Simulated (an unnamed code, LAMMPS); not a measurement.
## Liquid aqueous KCl at 298 K (187 atoms): a reference run and its variants

Density of this cell: 1.17 g/cm³. The cell holds 187 atoms: 59 O, 118 H, 5 K and 5 Cl. Cell: a = 12.675 Å, b = 12.675 Å, c = 12.675 Å, α = 90.0°, β = 90.0°, γ = 90.0°. 59 H2O, 5 K+, 5 Cl- placed at random, at 1.17 g/cm³; overlaps pushed apart, then 10 ps at 398 K with Joung-Cheatham ions (J. Phys. Chem. B 112, 9020 (2008)); SPC/E water (Berendsen, Grigera and Straatsma, J. Phys. Chem. 91, 6269 (1987)). Snapshot after 20 ps at 298 K and fixed volume.

Geometry: as built.

Reference run: Kohn-Sham DFT, PBE, PAW (set soft_2), plane waves (unnamed code), cutoff 420 eV, Γ point, fermi-dirac smearing of 0.05 eV.

| Property | Result |
| --- | --- |
| r.m.s. force component | 0.5274 eV/Å |
| pressure | -1.745 GPa |
| gap (highest filled to lowest empty level) | 3.734 eV |
| SCF cycles | 9 |
| time | 42 s on 8 threads of Arm Neoverse N1, shared host |

Q: Estimate how much each variant changes the results, and its time and memory.
- own harder PAW set (930 eV)
- functional BLYP
- support functions high
- cutoff 300 eV
- charge +1 (smearing 0.025 eV, spin polarised)
- dispersion D3(BJ)
- k-mesh 2×2×2
- functional r2SCAN (500 eV)

Differences are against the plane-wave reference (Kohn-Sham DFT, PBE, PAW (set soft_2), plane waves), whose r.m.s. force component is 0.527 eV/Å. Energies are set beside the reference only for runs with its functional, potentials and electron count. The program adds a Pulay correction for the finite basis to its stress, so pressure follows the cutoff otherwise than in a code without one. Times are for 8 threads of Arm Neoverse N1, shared host. The reference's time includes ELF and grids, which some other runs skip.

```csv
run,"Δ force, r.m.s. (meV/Å)",share of r.m.s. force (%),Δ energy (meV/atom),Δ pressure (GPa),Δ gap (eV),cycles,time,host memory (GiB)
reference,-,-,-,-,-,9,42 s,2.9
own harder PAW set (930 eV),12.4,2.36,-,-0.0568,0.0064,12,2.7 min,9.1
functional BLYP,38.1,7.22,-,0.615,0.0116,21,2.2 min,2.9
support functions high,12.2,2.32,-5.79,-0.0698,2.0e-4,18,13 min,13
cutoff 300 eV,17.6,3.33,176,-0.154,-0.0377,10,28 s,1.9
"charge +1 (smearing 0.025 eV, spin polarised)",56.2,10.7,-,-,-,56,3.6 min,4.9
dispersion D3(BJ),2.89,0.547,-,-0.676,0,9,38 s,2.9
k-mesh 2×2×2,0.645,0.122,-0.299,-0.0021,-2.0e-4,9,6.8 min,12
functional r2SCAN (500 eV),258,48.9,-,-2.12,0.624,9,85 s,5.8
```

Among the changes of functional, dispersion, potentials or spin set against this reference, functional r2SCAN (500 eV) moves the forces most, by 258 meV/Å r.m.s. (49 %). Among numerical settings the force difference runs from 0.65 meV/Å (k-mesh 2×2×2) to 18 meV/Å (cutoff 300 eV). At 187 atoms the run with support functions high takes roughly 19 times the time of plane waves (whose run also made extra analyses, so the like-for-like ratio is larger), in 18 SCF cycles against 9. In energy the support functions at preset levels lie below plane waves at 420 eV. Their grid holds more waves than that cutoff, so part of the difference is likely the reference's own basis error. 

[Logs are printed without paths, hosts, clocks, repeated set-up lines and the standing remarks that a program may print on its own settings, such as how far it seeks lower states.]

[Hosts, paths, dates, database ids (printed as entryN), source tags and the programs' standing remarks are cut or masked in the printed files.]
